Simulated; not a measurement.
# Charge state −2 of O_i (6-fold void) in HfO2 (P2_1/c), part 2 of 2

Aim: the structure, spin and electronic states of O_i (6-fold void) in HfO2 (P2_1/c) with charge −2. The model is a cell of 96 host atoms with 1 O put in.

Plane-wave PAW DFT, r2SCAN and PBEsol; relaxation and single points of a defect supercell at fixed charge in a uniform background.

So far: Set-up; Relaxation, r2SCAN.

## 3. Single point on the relaxed structure

Level of this step: plane-wave PAW DFT, r2SCAN; single point of a charged defect supercell on the structure relaxed with r2SCAN; PAW set soft_1.

The relaxed structure is kept and the sampling changed to a 2×2×2 shifted mesh. This run also reports how far each state near the gap is spread.

The sampling is now a 2×2×2 shifted mesh.

Contents of qm2.point/input.yaml:

```yaml
crystal:
  checkpoint: "../qm2.relax.run"
  host: checkpoint
total_charge: -2
basis:
  ecutwfc: 500
  xc_grid: 2
hamiltonian:
  xc: r2scan
  pseudopotentials: { kind: paw, paw: { folder: soft_1 } }
kpoints:
  mp_grid: { grid: [2, 2, 2], shift: [0.5, 0.5, 0.5] }
scf:
  occupations: { method: fermi_dirac, width: 0.01 }
  max_iter: 100
output:
  forces: true
  eigenvalues: true
  charged_corrections:
    epsilon: [[5.04, 0.0, 0.14], [0.0, 5.07, 0.0], [0.14, 0.0, 4.75]]
    static_epsilon: [[20.65, 0.0, 1.35], [0.0, 18.84, 0.0], [1.35, 0.0, 15.26]]
    defect_position: [0.434648, 0.235182, 0.483403]
  eigenstates: { localisation: true }
  populations: true
checkpoint:
  read: "../qm2.relax.run"
  write: "../qm2.point.run"
  compress: false
  write_wavefunctions: false
  write_every: 100000
```

Launch:

```bash
> dft run input.yaml --threads 5 --pin off --max-ram 37683MiB --backend cuda --events-out ev --progress --plain --runs-dir out
```

Numbers of over 12 decimals in the logs are rounded to 6 here.

What it wrote:

```text
[...]
crystal.checkpoint: the structure is that of <dir>, a `relax` run, at its step 8: its result, under r2scan at a charge of -2 e; 97 atoms read, 0 with a starting moment; crystal.structure_sha256 for this input is
[...]
GPU FFT provider: cuFFT
GPU libraries: cuBLAS 13.8.2, cuFFT 12.4.0, cuSOLVER 12.3.4
Crystal: 97 atoms, lattice volume = 1107.655 Å³
Basis set: ecut = 500 eV, 28081 PW (Γ), exchange–correlation on 150×160×160 points (8 copies of the dense FFT grid, shifted against one another)
Bands: 735, of which v1, the nominal top of the filled ones, is band 612 counted from 1 (611 counted from 0)
Symmetry: 1 space group operations
[...]
k-points: 4 of 8 (time reversal used)
[...]
Stability of the state it starts from, as read at its close in the unpolarized treatment: not read negative (Ritz values of 1 − χ₀K, real part plus size of imaginary part, from 1.0 to 1.2, by its mixing steps under no symmetry)
[...]
GPU buffer pool allocated for 480000 grid points (all kernels)
[...]
SCF iter   4: F=-540605.097852 eV  HF=-540605.097852 eV  |F-HF|=1.00e-8  |Δ(HF+E_count)|=   1.66e-8  Δρ=1.87e-6  dr2=2.84e-8  dr2_τ=2.35e-9  ethr=8.17e-12  ⟨swp⟩=5.0  Hψ=10428  notcnv=0
SCF 1 converged in 4 iterations: F = -540605.097852 eV  dr2 = 2.84e-8
[...]
SCF converged after 4 iterations
Free energy (F): -540605.097852 eV
[...]
Internal energy: -540605.097852 eV  (E = F + TS)
E sigma→0 (E₀):  -540605.097852 eV
Fermi energy:    15.273708 eV
[...]
--- Forces (eV/Å), atoms counted from 1 ---
  atom   1  Hf     0.00073909    -0.00060192    -0.00385485
  atom   2  Hf    -0.00605611     0.00382503     0.00826105
  [... 2 atoms left out ...]
  atom   5  O      0.00228474    -0.00150892    -0.00562328
  [... 9 atoms left out ...]
  atom  15  Hf     0.00252509     0.00290197    -0.00396198
  [... 3 atoms left out ...]
  atom  19  O     -0.00031497    -0.00241037     0.00322950
  [... 2 atoms left out ...]
  atom  22  O      0.00231274    -0.00428965    -0.00403866
  [... 3 atoms left out ...]
  atom  26  Hf    -0.00342557     0.00086394    -0.00106153
  [... 22 atoms left out ...]
  atom  49  Hf    -0.00359271     0.00380445     0.00754470
  [... 10 atoms left out ...]
  atom  60  O      0.00037217     0.00177659     0.00348297
  [... 8 atoms left out ...]
  atom  69  O      0.00460452    -0.00259293     0.00055915
  [... 27 atoms left out ...]
  atom  97  O     -0.00192565    -0.00130643     0.00438469
  max |Σ_I F_I| component: 1.21e-3 eV/Å
[...]
F Makov-Payne    = n/a  (the rows are of the electrons' constant alone; dft place-levels tells what screens the charge)
[...]
--- Band table (eV) ---
[...]
[... further k-points left out ...]
--- Löwdin populations: 97 sites ---
  site symbol       q [e]
     0     Hf     24.5142
     1     Hf     24.5323
  [... 2 atoms left out ...]
     4      O      6.7255
  [... 9 atoms left out ...]
    14     Hf     24.5346
  [... 3 atoms left out ...]
    18      O      6.7108
  [... 2 atoms left out ...]
    21      O      6.6848
  [... 3 atoms left out ...]
    25     Hf     24.5053
  [... 22 atoms left out ...]
    48     Hf     24.5117
  [... 10 atoms left out ...]
    59      O      6.6848
  [... 8 atoms left out ...]
    68      O      6.6769
  [... 27 atoms left out ...]
    96      O      6.6920
  spilling = 0.002761 (of n_electrons = 1224.000000)
```

Run time: 18 s. Hardware: 1 × NVIDIA H100 80GB HBM3 with 5 threads of AMD EPYC 7R13 (Zen 3), shared host; peak memory 4 GiB.

Under r2SCAN at a 2×2×2 shifted mesh the largest force component on this structure is 0.01 eV/Å.

From eigenstates.tsv, first k-point; energies on the run's zero. The participation number counts the atoms that a state is spread over, of 97; bands count from 0.

| spin | band | energy (eV) | occupation | participation | largest share on | share |
| --- | --- | --- | --- | --- | --- | --- |
| both | 606 | 12.361 | 2.00 | 46.6 | O12 | 0.04 |
| both | 607 | 12.437 | 2.00 | 19.9 | O60 | 0.14 |
| both | 608 | 12.473 | 2.00 | 22.8 | O23 | 0.11 |
| both | 609 | 12.604 | 2.00 | 21.5 | O12 | 0.08 |
| both | 610 | 13.010 | 2.00 | 6.0 | O11 | 0.29 |
| both | 611 | 13.131 | 2.00 | 5.8 | O97 | 0.34 |
| both | 612 | 17.452 | 0.00 | 53.8 | Hf86 | 0.04 |
| both | 613 | 17.552 | 0.00 | 58.6 | Hf25 | 0.04 |
| both | 614 | 17.677 | 0.00 | 37.3 | Hf3 | 0.10 |
| both | 615 | 17.721 | 0.00 | 54.9 | Hf3 | 0.06 |
| both | 616 | 17.813 | 0.00 | 49.9 | Hf52 | 0.05 |

Under r2SCAN at the first k-point of a 2×2×2 shifted mesh, the highest filled state is spread over 6 of 97 atoms, and the lowest empty one, 4.32 eV above it, is spread over 54 of 97 atoms.

Löwdin populations of the atoms near the centre, and their excess over far atoms of the same element, which can also hold differences between inequivalent host sites (the log counts sites from 0):

```
atom  distance from the centre (Å)  electrons  excess
 O97                          0.62      6.692  -0.020
Hf15                          1.80     24.535   0.021
 O19                          2.10      6.711  -0.001
 O69                          2.25      6.677  -0.035
 O60                          2.29      6.685  -0.027
Hf49                          2.35     24.512  -0.002
 O22                          2.56      6.685  -0.027
 Hf2                          2.63     24.532   0.019
```

## 4. Single point on the relaxed structure, PBEsol

PBEsol on the same structure is run to see how far the result rests on the functional, though not on the errors that semilocal functionals share; the sampling changes too, to one point at (¼, ¼, ¼), so differences hold both changes. This run also reports how far each state near the gap is spread.

The sampling is now one point at (¼, ¼, ¼).

Contents of qm2.pbesol/input.yaml:

```yaml
crystal:
  checkpoint: "../qm2.relax.run"
  host: checkpoint
total_charge: -2
basis:
  ecutwfc: 420
  xc_grid: 2
hamiltonian:
  xc: pbesol
  pseudopotentials: { kind: paw, paw: { folder: soft_1 }, xc_functional: pbe }
kpoints:
  mp_grid: { grid: [1, 1, 1], shift: [0.25, 0.25, 0.25] }
scf:
  occupations: { method: fermi_dirac, width: 0.01 }
  max_iter: 100
output:
  forces: true
  eigenvalues: true
  charged_corrections:
    epsilon: [[5.04, 0.0, 0.14], [0.0, 5.07, 0.0], [0.14, 0.0, 4.75]]
    static_epsilon: [[20.65, 0.0, 1.35], [0.0, 18.84, 0.0], [1.35, 0.0, 15.26]]
    defect_position: [0.434648, 0.235182, 0.483403]
  eigenstates: { localisation: true }
  populations: true
checkpoint:
  write: "../qm2.pbesol.run"
  compress: false
  write_wavefunctions: false
  write_every: 100000
```

What it wrote:

```text
[...]
GPU FFT provider: cuFFT
GPU libraries: cuBLAS 13.8.2, cuFFT 12.4.0, cuSOLVER 12.3.4
Crystal: 97 atoms, lattice volume = 1107.655 Å³
Basis set: ecut = 420 eV, 21675 PW (Γ), exchange–correlation on 144×144×144 points (8 copies of the dense FFT grid, shifted against one another)
Bands: 735, of which v1, the nominal top of the filled ones, is band 612 counted from 1 (611 counted from 0)
Symmetry: 1 space group operations
[...]
k-points: 1
[...]
GPU buffer pool allocated for 373248 grid points (all kernels)
GPU transforms: local potential and band sums: pruned to the plane-wave sphere, on 72×72×72
[...]
SCF iter   1: F=—  HF=-535780.675957 eV  |F-HF|=—  |Δ(HF+E_count)|=         —  Δρ=8.75e-2  dr2=6.54e1  ethr=3.10e-3  ⟨swp⟩=5.0  Hψ=2208  notcnv=0  defer=95
[...]
[... 3 atoms left out ...]
  atom  26  Hf    -0.07178631    -0.04111192    -0.02071411
  [... 22 atoms left out ...]
  atom  49  Hf    -0.00647786    -0.00331289     0.00501226
  [... 10 atoms left out ...]
  atom  60  O     -0.01025482     0.00342526     0.03747931
  [... 8 atoms left out ...]
  atom  69  O     -0.01523650     0.01751156     0.01318405
[...]
atom  97  O      0.00272759     0.01060017     0.01747309
  max |Σ_I F_I| component: 3.20e-5 eV/Å
[...]
--- Band table (eV) ---
[...]
--- Löwdin populations: 97 sites ---
  site symbol       q [e]
     0     Hf     24.6457
     1     Hf     24.6646
[...]
4      O      6.6606
[...]
14     Hf     24.6694
[...]
18      O      6.6464
[...]
21      O      6.6202
[...]
25     Hf     24.6363
  [... 22 atoms left out ...]
    48     Hf     24.6452
  [... 10 atoms left out ...]
    59      O      6.6214
  [... 8 atoms left out ...]
    68      O      6.6133
  [... 27 atoms left out ...]
    96      O      6.6263
  spilling = 0.002733 (of n_electrons = 1224.000000)
[key lines of the parts left out:]
SCF converged after 13 iterations
Free energy (F): -535762.505636 eV
Fermi energy:    15.207333 eV
```

The job ended after 8.1 s (1 × NVIDIA H100 80GB HBM3 with 5 threads; peak memory 1.6 GiB; 16 s of CPU time).

Under PBEsol at one point at (¼, ¼, ¼) the largest force component on this structure is 0.09 eV/Å.

Under PBEsol at one point at (¼, ¼, ¼), the highest filled state is spread over 6 of 97 atoms, and the lowest empty one, 3.77 eV above it, is spread over 54 of 97 atoms.

From the caveats of place-levels on the r2SCAN run of this state at a 2×2×2 shifted mesh, each cut to its opening words:

- charge −2: it parts from the run at its places by a charge that spreads by about 3 Å along one vector (1.7 Å or more is wide), by its potential at epsilon [[5.04, 0, [...]
- charge −2: its alignment with the host at atomic sites is doubtful: the mean over the far sites moves by -0.0580 eV from their farther parts to their nearer, more than [...]

## 5. Outcome

```
charge                                                                     : −2
total moment                                                               : none, the run has no spin polarisation
energy gained in the first finished relaxation of this state as set up     : 10.23 eV, from the start as set up
largest displacement from the places given at the start (r2SCAN)           : 0.96 Å
neighbours of O97 (r2SCAN)                                                 : Hf 2.07, Hf 2.12, Hf 2.16, O 2.35, O 2.40, O 2.53, O 2.58 Å
highest filled state at the first k-point (r2SCAN, 2×2×2 shifted mesh)     : spread over 6 of 97 atoms
lowest empty state at the first k-point (r2SCAN, 2×2×2 shifted mesh)       : 4.32 eV above it, spread over 54 of 97 atoms
highest filled state at the first k-point (PBEsol, one point at (¼, ¼, ¼)) : spread over 6 of 97 atoms
lowest empty state at the first k-point (PBEsol, one point at (¼, ¼, ¼))   : 3.77 eV above it, spread over 54 of 97 atoms
```

At charge −2 the cell relaxes by 10.23 eV from its start (a figure that depends in part on that start) in its first finished relaxation; after the last one (r2SCAN) atoms stand up to 0.96 Å from the places given at the start; at the first k-point (r2SCAN, 2×2×2 shifted mesh) the highest filled state is spread over 6 of 97 atoms and the lowest empty one lies 4.32 eV above it. place-levels (r2SCAN) holds charge −2 at 0 μB (lowest) and 2 μB (3.61 eV over the lowest), and puts (−1/−2) at 1.31 eV (no change of the lowest state) above the valence top, with a gap of 4.60 eV. The energy fell by 10.227 eV from the randomly displaced start; against the sites as typed, O11 ends farthest off, by 0.96 Å, once the mean shift is taken out. O97 ends 0.62 Å from where it was put, so the defect's name tells the start alone. Against a neutral run at the same places, place-levels reads the difference in charge as wide (2.96 Å where it is widest against the cell, wide from 1.75 Å); the carrier so read can be that of either run. Limits (r2SCAN results): r2SCAN makes the gap too small and tends to spread out bound carriers; spin–orbit coupling, which can matter with heavy atoms, is left out.

[Logs are printed without paths, hosts, clocks, repeated set-up lines and the standing remarks that a program may print on its own settings, such as how far it seeks lower states.]

[Hosts, paths, dates, database ids (printed as entryN), source tags and the programs' standing remarks are cut or masked in the printed files.]

[A defect's name tells the site on which it was built; relaxed atoms can leave that site.]

[For some hosts the program warned that the k-mesh of the response run may be too coarse for force constants and the static dielectric constant; such warnings are not shown here.]
